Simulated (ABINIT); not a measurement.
## WSe2 (P6_3/mmc): a self-consistent loop beyond G0W0, cycle by cycle

Aim: iterate the self-energy on WSe2 (P6_3/mmc) and follow the gap from cycle to cycle.

Calculated with ABINIT 10.8.3; PBE and many-body steps on it, plane waves.

The database entry behind the starting cell differs from later determinations by our own check (a about 0.2 % long), so it need not match the best structure at ambient conditions.

## 1. Starting point

It takes space group P6_3/mmc (No. 194, hexagonal). The conventional cell has a = 3.290 Å, b = 3.290 Å, c = 12.970 Å, α = 90.00°, β = 90.00°, γ = 120.00°. Nearest to W lie 6 Se at 2.53 Å. Se has 3 W at 2.53 Å nearest. Farther neighbours and most contacts between anions are not listed.

The cell and positions come from the Crystallography Open Database and are kept as given unless a step says otherwise. Spin-orbit coupling is left out unless a step names it.

## 2. Empty states on the mesh, 3×3×1 mesh, 190 bands

This step: ABINIT 10.8.3; DFT, PBE, plane waves, norm-conserving pseudopotentials.

The sums over transitions need many empty states on a uniform mesh; this step solves for them.

run.abi reads:

```
acell 3*1.0 Angstrom
rprim 
  3.290000000028 -0.000000000007 0.000000000000
  -1.645000000008 2.849223578479 0.000000000000
  0.000000000000 0.000000000000 12.970000000000
ntypat 2
znucl 74 34
natom 6
typat 1 1 2 2 2 2
xred 
  0.333333333333 0.666666666667 0.250000000000
  0.666666666667 0.333333333333 0.750000000000
  0.333333333333 0.666666666667 0.621000000000
  0.666666666667 0.333333333333 0.121000000000
  0.333333333333 0.666666666667 0.879000000000
  0.666666666667 0.333333333333 0.379000000000
pp_dirpath "pseudos"
pseudos "W.upf, Se.upf"
ecut 58
ngkpt 3 3 1
nshiftk 1
shiftk 0 0 0
kptopt 1
chksymbreak 0
iscf -2
irdden 1
istwfk *1
nband 190
nbdbuf 16
tolwfr 1e-09
nstep 60
prtvol 0
indata_prefix "in"
outdata_prefix "out"
tmpdata_prefix "tmp"
```

Launch:

```bash
OMP_NUM_THREADS=1 mpirun -n 3 abinit run.abi > log
```

Numbers of over 12 decimals in the logs are rounded to 6 here.

The log of the run:

```text
.Version 10.8.3 of ABINIT. v10.8.2 released Aug 2026.

 Symmetries : space group P6_3/m m c (#194); Bravais hP (primitive hexag.)
[... echo of the input left out ...]
== DATASET  1 ==================================================================
-   mpi_nproc: 3, omp_nthreads: 1 (-1 if OMP is not activated)

--- !DatasetInfo
iteration_state: {dtset: 1, }
dimensions: {natom: 6, nkpt: 3, mband: 190, nsppol: 1, nspinor: 1, nspden: 1, mpw: 17365, }
cutoff_energies: {ecut:  58.0, pawecutdg:  -1.0, }
[...]
2.00544    2.00544    2.00722    2.00722    2.03998    2.09084    2.14343    2.14343
   2.17516    2.17564    2.17564    2.18537    2.18537    2.19063    2.22691    2.25147
   2.25164    2.26027    2.26407    2.26701    2.27726    2.28548
 prteigrs : prtvol=0 or 1, do not print more k-points.

== END DATASET(S) ==============================================================
================================================================================

 -outvars: echo values of variables after computation  --------
            nband         190
             nkpt           3
          spgroup         194
 [... the other variables as echoed above ...]

 Calculation completed.
```

Wall time 3.2 min (3 MPI ranks of Arm Neoverse V1, shared host); peak memory 0.5 GiB.

This step gave:

* gap: 1.330 eV
* k of the valence top: 0, 0, 0
* k of the conduction bottom: 0.3333, 0.3333, 0
* least direct gap: 1.524 eV
* k points computed: 3
* lowest point of the top converged band, above the valence top: 43.62 eV

On this mesh the gap is 1.330 eV.

The density comes from a self-consistent run that is not shown.

## 3. Screening, 3×3×1 mesh, 174 bands, screening to 106.1 eV

The RPA dielectric matrix is built and inverted for each q.

This step: RPA screening on PBE, plane waves, norm-conserving pseudopotentials.

Edit run.abi of step 2 so:

```diff
@@ -24,10 +24,11 @@
 chksymbreak 0
-iscf -2
-irdden 1
 istwfk *1
-nband 190
-nbdbuf 16
-tolwfr 1e-09
-nstep 60
-prtvol 0
+occopt 1
+irdwfk 1
+optdriver 3
+nband 174
+ecuteps 3.9
+inclvkb 2
+awtr 1
+symchi 1
 indata_prefix "in"
```

Launch:

```bash
OMP_NUM_THREADS=1 mpirun -n 4 abinit run.abi > log
```

The log of the run:

```text
.Version 10.8.3 of ABINIT. v10.8.2 released Aug 2026.

 Symmetries : space group P6_3/m m c (#194); Bravais hP (primitive hexag.)
[... echo of the input left out ...]
== DATASET  1 ==================================================================
-   mpi_nproc: 4, omp_nthreads: 1 (-1 if OMP is not activated)

--- !DatasetInfo
iteration_state: {dtset: 1, }
dimensions: {natom: 6, nkpt: 3, mband: 174, nsppol: 1, nspinor: 1, nspden: 1, mpw: 17365, }
cutoff_energies: {ecut:  58.0, pawecutdg:  -1.0, }
electrons: {nelect:   1.24000000E+02, charge:   0.00000000E+00, occopt:   1.00000000E+00, tsmear:   1.00000000E-02, }

 SCREENING: Calculation of the susceptibility and dielectric matrices

 Based on a program developped by R.W. Godby, V. Olevano, G. Onida, and L. Reining.
 Incorporated in ABINIT by V. Olevano, G.-M. Rignanese, and M. Torrent.
.Using double precision arithmetic ; gwpc =  8

[... cell and pseudopotentials left out ...]
--------------------------------------------------------------------------------

 ==== K-mesh for the wavefunctions ====
 Number of points in the irreducible wedge :     3
[... list of points left out ...]
 Together with 24 symmetry operations and time-reversal symmetry
 yields     9 points in the full Brillouin Zone.

 ==== Q-mesh for the screening function ====
 Number of points in the irreducible wedge :     3
[... list of points left out ...]
 Together with 24 symmetry operations and time-reversal symmetry
 yields     9 points in the full Brillouin Zone.

 setmesh: FFT mesh size selected  =    24x   24x  108
          total number of points  =        62208

 vcoul_init : cutoff-mode = AUXILIARY_FUNCTION
 q-points for optical limit:   1
     1)      0.000010    0.000020    0.000030

- screening: taking advantage of time-reversal symmetry
- Maximum band index for partially occupied states nbvw = 62
- Remaining bands to be divided among processors   nbcw = 112
- Number of bands treated by each node ~28

 Number of electrons calculated from density =  124.0000; Expected =  124.0000
 average of density, n =  0.151134
 r_s =    1.1646
 omega_plasma =   37.5005 [eV]

 calculating chi0 at frequencies [eV] :
  1    0.000000E+00    0.000000E+00
  2    0.000000E+00    3.750049E+01

--------------------------------------------------------------------------------
  q-point number  1        q = ( 0.000000, 0.000000, 0.000000) [r.l.u.]
--------------------------------------------------------------------------------
[... chi0 elements left out ...]
 For q-point:  0.000010 0.000020 0.000030
  dielectric constant =  18.8653
  dielectric constant without local fields =  21.0123

  Average fulfillment of the sum rule on Im[epsilon] for q-point    1 :     40.31  [%]
[... wings left out ...]
  q-point number  2        q = ( 0.333333, 0.000000, 0.000000) [r.l.u.]
--------------------------------------------------------------------------------
[... chi0 elements left out ...]
  Average fulfillment of the sum rule on Im[epsilon] for q-point    2 :     38.07  [%]

 [... 1 further q-points ...]
```

Elapsed: 2.2 min, on 4 MPI ranks; peak memory 2.5 GiB; 8.8 min of CPU time.

Numbers from this step:

```
ε∞ with local fields, on this mesh, along the program's q direction : 18.87
the same without local fields                                       : 21.01
plasma frequency                                                    : 37.50 eV
plane waves in the screening matrix                                 : 291
```

Local fields lower ε∞ by 10 %. On a Γ-centred mesh this coarse the value itself is usually too large, while a short band sum pulls it down.

## 4. G0W0

The self-energy is evaluated for the states that the input lists, and the levels follow from it, in one-shot runs by the linearised quasiparticle equation.

This step: G0W0 on PBE, plane waves, norm-conserving pseudopotentials.

Edit run.abi of step 3 so:

```diff
@@ -27,8 +27,17 @@
 irdwfk 1
-optdriver 3
+optdriver 4
 nband 174
+gwcalctyp 0
+ecutsigx 58
+symsigma 1
+nkptgw 2
+kptgw 
+  0.0000000000 0.0000000000 0.0000000000
+  0.3333333333 0.3333333333 0.0000000000
+bdgw 
+  61 64
+  61 64
 ecuteps 3.9
-inclvkb 2
-awtr 1
-symchi 1
+irdscr 1
+ppmodel 1
 indata_prefix "in"
```

The log of the run:

```text
.Version 10.8.3 of ABINIT. v10.8.2 released Aug 2026.

 Symmetries : space group P6_3/m m c (#194); Bravais hP (primitive hexag.)
[... echo of the input left out ...]
== DATASET  1 ==================================================================
-   mpi_nproc: 4, omp_nthreads: 1 (-1 if OMP is not activated)

--- !DatasetInfo
iteration_state: {dtset: 1, }
dimensions: {natom: 6, nkpt: 3, mband: 174, nsppol: 1, nspinor: 1, nspden: 1, mpw: 17365, }
cutoff_energies: {ecut:  58.0, pawecutdg:  -1.0, }
electrons: {nelect:   1.24000000E+02, charge:   0.00000000E+00, occopt:   1.00000000E+00, tsmear:   1.00000000E-02, }

 SIGMA: Calculation of the GW corrections

 Based on a program developped by R.W. Godby, V. Olevano, G. Onida, and L. Reining.
 Incorporated in ABINIT by V. Olevano, G.-M. Rignanese, and M. Torrent.
.Using double precision arithmetic ; gwpc =  8

[... cell and pseudopotentials left out ...]
--------------------------------------------------------------------------------

 ==== K-mesh for the wavefunctions ====
 Number of points in the irreducible wedge :     3
[... list of points left out ...]
 Together with 24 symmetry operations and time-reversal symmetry
 yields     9 points in the full Brillouin Zone.

 ==== Q-mesh for screening function ====
 Number of points in the irreducible wedge :     3
[... list of points left out ...]
 Together with 24 symmetry operations and time-reversal symmetry
 yields     9 points in the full Brillouin Zone.

 vcoul_init : cutoff-mode = AUXILIARY_FUNCTION
 q-points for optical limit:   1
     1)      0.000010    0.000020    0.000030
 setmesh: FFT mesh size selected  =    40x   40x  180
          total number of points  =       288000

 Number of electrons calculated from density =  124.0000; Expected =  124.0000
 average of density, n =  0.151134
 r_s =    1.1646
 omega_plasma =   37.5005 [eV]

 === KS Band Gaps ===
  >>>> For spin  1
   Minimum direct gap =   1.5238 [eV], located at k-point      :   0.3333  0.3333  0.0000
   Fundamental gap    =   1.3302 [eV], Top of valence bands at :   0.0000  0.0000  0.0000
                                       Bottom of conduction at :   0.3333  0.3333  0.0000
 SIGMA fundamental parameters:
 PLASMON POLE MODEL  1
 number of plane-waves for SigmaX                17365
 number of plane-waves for SigmaC and W            291
 number of plane-waves for wavefunctions         17365
 number of bands                                   174
 number of independent spin polarizations            1
 number of spinorial components                      1
 number of k-points in IBZ                           3
 number of q-points in IBZ                           3
 number of symmetry operations                      24
 number of k-points in BZ                            9
 number of q-points in BZ                            9
 number of frequencies for dSigma/dE                 9
 frequency step for dSigma/dE [eV]                0.25
 number of omega for Sigma on real axis              0
 max omega for Sigma on real axis  [eV]           0.00
 zcut for avoiding poles [eV]                     0.10

 EPSILON^-1 parameters (SCR file):
 dimension of the eps^-1 matrix on file            291
 dimension of the eps^-1 matrix used               291
 number of plane-waves for wavefunctions         17365
 number of bands                                   174
 number of q-points in IBZ                           3
 number of frequencies                               2
 number of real frequencies                          1
 number of imag frequencies                          1

 matrix elements of self-energy operator (all in [eV])

 Perturbative Calculation

--- !SelfEnergy_ee
iteration_state: {dtset: 1, }
kpoint     : [   0.000,    0.000,    0.000, ]
spin       : 1
KS_gap     :    2.641
QP_gap     :    3.117
Delta_QP_KS:    0.477
data: !SigmaeeData |
     Band     E0 <VxcDFT>   SigX SigC(E0)      Z dSigC/dE  Sig(E)    E-E0       E
       61   8.758 -14.826 -17.379   2.401   0.804  -0.244 -14.948  -0.122   8.636
       62   9.827 -16.046 -16.694   1.098   0.796  -0.257 -15.689   0.357  10.184
       63  12.468 -15.994 -11.310  -3.644   0.801  -0.248 -15.161   0.834  13.302
       64  12.468 -15.994 -11.310  -3.644   0.801  -0.248 -15.161   0.834  13.302

--- !SelfEnergy_ee
iteration_state: {dtset: 1, }
kpoint     : [   0.333,    0.333,    0.000, ]
spin       : 1
KS_gap     :    1.524
QP_gap     :    2.141
Delta_QP_KS:    0.617
data: !SigmaeeData |
     Band     E0 <VxcDFT>   SigX SigC(E0)      Z dSigC/dE  Sig(E)    E-E0       E
       61   9.388 -14.952 -16.073   1.414   0.796  -0.257 -14.718   0.234   9.621
       62   9.634 -15.594 -16.603   1.400   0.795  -0.258 -15.283   0.311   9.944
       63  11.158 -16.260 -11.196  -3.893   0.792  -0.263 -15.333   0.928  12.085
       64  11.158 -16.260 -11.196  -3.893   0.792  -0.263 -15.333   0.928  12.085

== END DATASET(S) ==============================================================
================================================================================

 -outvars: echo values of variables after computation  --------
           etotal      0.0000000000E+00
            nband         174
             nkpt           3
          spgroup         194
 [... the other variables as echoed above ...]

 Calculation completed.
```

Run time: 16 s. Hardware: 4 MPI ranks; peak memory 1.9 GiB; 64 s of CPU time.

This step gave:

```
G0W0 gap on the points computed              : 1.901 eV
starting gap on the mesh                     : 1.330 eV
k of the valence top                         : 0, 0, 0
k of the conduction bottom                   : 0.3333, 0.3333, 0
Z at the valence top                         : 0.796
Z at the conduction bottom                   : 0.792
least direct G0W0 gap on the computed points : 2.141 eV
```

The gap on the mesh goes from 1.33 eV to 1.90 eV, a correction of +0.57 eV.

## 5. evGW0, cycle 1

This step: evGW0 on PBE, plane waves, norm-conserving pseudopotentials.

Edit run.abi of step 4 so:

```diff
@@ -29,12 +29,14 @@
 nband 174
-gwcalctyp 0
+gwcalctyp 10
 ecutsigx 58
 symsigma 1
-nkptgw 2
+nkptgw 3
 kptgw 
   0.0000000000 0.0000000000 0.0000000000
+  0.3333333333 0.0000000000 0.0000000000
   0.3333333333 0.3333333333 0.0000000000
 bdgw 
-  61 64
-  61 64
+  49 68
+  49 68
+  49 68
 ecuteps 3.9
```

The log of the run:

```text
.Version 10.8.3 of ABINIT. v10.8.2 released Aug 2026.

 Symmetries : space group P6_3/m m c (#194); Bravais hP (primitive hexag.)
[... echo of the input left out ...]
== DATASET  1 ==================================================================
-   mpi_nproc: 4, omp_nthreads: 1 (-1 if OMP is not activated)

--- !DatasetInfo
iteration_state: {dtset: 1, }
dimensions: {natom: 6, nkpt: 3, mband: 174, nsppol: 1, nspinor: 1, nspden: 1, mpw: 17365, }
cutoff_energies: {ecut:  58.0, pawecutdg:  -1.0, }
electrons: {nelect:   1.24000000E+02, charge:   0.00000000E+00, occopt:   1.00000000E+00, tsmear:   1.00000000E-02, }

 SIGMA: Calculation of the GW corrections

 Based on a program developped by R.W. Godby, V. Olevano, G. Onida, and L. Reining.
 Incorporated in ABINIT by V. Olevano, G.-M. Rignanese, and M. Torrent.
.Using double precision arithmetic ; gwpc =  8

[... cell and pseudopotentials left out ...]
--------------------------------------------------------------------------------

 ==== K-mesh for the wavefunctions ====
 Number of points in the irreducible wedge :     3
[... list of points left out ...]
 Together with 24 symmetry operations and time-reversal symmetry
 yields     9 points in the full Brillouin Zone.

 ==== Q-mesh for screening function ====
 Number of points in the irreducible wedge :     3
[... list of points left out ...]
 Together with 24 symmetry operations and time-reversal symmetry
 yields     9 points in the full Brillouin Zone.

 vcoul_init : cutoff-mode = AUXILIARY_FUNCTION
 q-points for optical limit:   1
     1)      0.000010    0.000020    0.000030
 setmesh: FFT mesh size selected  =    40x   40x  180
          total number of points  =       288000

 Number of electrons calculated from density =  124.0000; Expected =  124.0000
[...]
--- !SelfEnergy_ee
iteration_state: {dtset: 1, }
kpoint     : [   0.333,    0.000,    0.000, ]
spin       : 1
KS_gap     :    2.996
QP_gap     :    3.570
Delta_QP_KS:    0.574
data: !SigmaeeData |
     Band     E_DFT   <VxcDFT>   E(N-1)  <Hhartree>   SigX  SigC[E(N-1)]    Z     dSigC/dE  Sig[E(N)]  DeltaE  E(N)_pert E(N)_diago
[...]
--- !SelfEnergy_ee
iteration_state: {dtset: 1, }
kpoint     : [   0.333,    0.333,    0.000, ]
spin       : 1
KS_gap     :    1.524
QP_gap     :    2.141
Delta_QP_KS:    0.617
data: !SigmaeeData |
     Band     E_DFT   <VxcDFT>   E(N-1)  <Hhartree>   SigX  SigC[E(N-1)]    Z     dSigC/dE  Sig[E(N)]  DeltaE  E(N)_pert E(N)_diago
[...]
67    12.912   -16.101    12.912    29.013   -10.921    -4.064     0.796    -0.256   -15.212     0.889    13.801    14.029
       68    12.940   -15.732    12.940    28.672   -10.521    -4.054     0.800    -0.249   -14.806     0.926    13.866    14.097

 New Fermi energy :        4.149453E-01 Ha ,    1.129124E+01 eV

 === QP Band Gaps ===
  >>>> For spin  1
   Minimum direct gap =   2.3041 [eV], located at k-point      :   0.3333  0.3333  0.0000
   Fundamental gap    =   2.0305 [eV], Top of valence bands at :   0.0000  0.0000  0.0000
                                       Bottom of conduction at :   0.3333  0.0000  0.0000

 writing QP data on file : out_QPS

 Convergence of QP corrections
 >>>>> For spin  1 <<<<<
.  kptgw no:  1; Maximum DeltaE = (   0.000   0.000) for band index: 15
.  kptgw no:  2; Maximum DeltaE = (   0.000   0.000) for band index: 17
.  kptgw no:  3; Maximum DeltaE = (   0.150   0.001) for band index: 15

== END DATASET(S) ==============================================================
================================================================================

 -outvars: echo values of variables after computation  --------
           etotal      0.0000000000E+00
            nband         174
             nkpt           3
          spgroup         194
 [... the other variables as echoed above ...]

 Calculation completed.
```

The job ended after 84 s (4 MPI ranks; peak memory 3.2 GiB; 5.6 min of CPU time).

Numbers from this step:

| Property | Result |
| --- | --- |
| quasiparticle gap on the points computed | 2.030 eV |
| gap of the density functional on the mesh | 1.330 eV |
| k of the valence top | 0, 0, 0 |
| k of the conduction bottom | 0.3333, 0, 0 |
| Z at the valence top | 0.796 |
| Z at the conduction bottom | 0.799 |
| least direct quasiparticle gap on the computed points | 2.304 eV |

Against G0W0 in ABINIT (3×3×1 mesh, 174 bands, screening to 106.1 eV, Godby-Needs plasmon pole), the gap moves by +0.129 eV. This first cycle still uses the starting levels; it takes the full correction, at all points of the mesh, and its linearised value is 1.901 eV.

## 6. evGW0, cycle 2

The corrected levels of the last cycle go back in.

Edit run.abi of step 5 so:

```diff
@@ -44,2 +44,3 @@
 ppmodel 1
+irdqps 1
 indata_prefix "in"
```

The log of the run:

```text
.Version 10.8.3 of ABINIT. v10.8.2 released Aug 2026.

 Symmetries : space group P6_3/m m c (#194); Bravais hP (primitive hexag.)
[... echo of the input left out ...]
== DATASET  1 ==================================================================
-   mpi_nproc: 4, omp_nthreads: 1 (-1 if OMP is not activated)

--- !DatasetInfo
iteration_state: {dtset: 1, }
dimensions: {natom: 6, nkpt: 3, mband: 174, nsppol: 1, nspinor: 1, nspden: 1, mpw: 17365, }
cutoff_energies: {ecut:  58.0, pawecutdg:  -1.0, }
[...]
Convergence of QP corrections
 >>>>> For spin  1 <<<<<
.  kptgw no:  1; Maximum DeltaE = (   0.000   0.000) for band index: 19
.  kptgw no:  2; Maximum DeltaE = (   0.000   0.000) for band index: 20
.  kptgw no:  3; Maximum DeltaE = (  -0.024   0.000) for band index: 20

== END DATASET(S) ==============================================================
================================================================================

 -outvars: echo values of variables after computation  --------
           etotal      0.0000000000E+00
            nband         174
             nkpt           3
          spgroup         194
 [... the other variables as echoed above ...]

 Calculation completed.
```

The job ended after 84 s (4 MPI ranks; peak memory 3.2 GiB).

This step gave:

```yaml
quasiparticle_gap_on_the_points_computed: 1.957 eV
gap_of_the_density_functional_on_the_mesh: 1.330 eV
k_of_the_valence_top: 0, 0, 0
k_of_the_conduction_bottom: 0.3333, 0.3333, 0
least_direct_quasiparticle_gap_on_the_computed_points: 2.195 eV
```

Against the cycle before, the gap moves by −0.073 eV.

[end of part 1 of 3]

[Paths, hosts, dates, memory and timing lines, banners, echoed tables and standing remarks are left out of the program output.]

[Logs are printed without paths, hosts, clocks, repeated set-up lines and the standing remarks that a program may print on its own settings, such as how far it seeks lower states.]

[Runs of the session that timed out or met a known fault of the program may be left out.]

[Hosts, paths, dates, database ids (printed as entryN), source tags and the programs' standing remarks are cut or masked in the printed files.]

[G0W0 gaps are taken among the corrected bands and points alone; a level outside them can change the order at an edge.]

[Where the unnamed code stands beside ABINIT at settings called matched, ABINIT's density can come from a denser mesh and the files from another edition; pairs whose starting gaps differed by over 0.03 eV were left out, so agreement reads better than it is.]
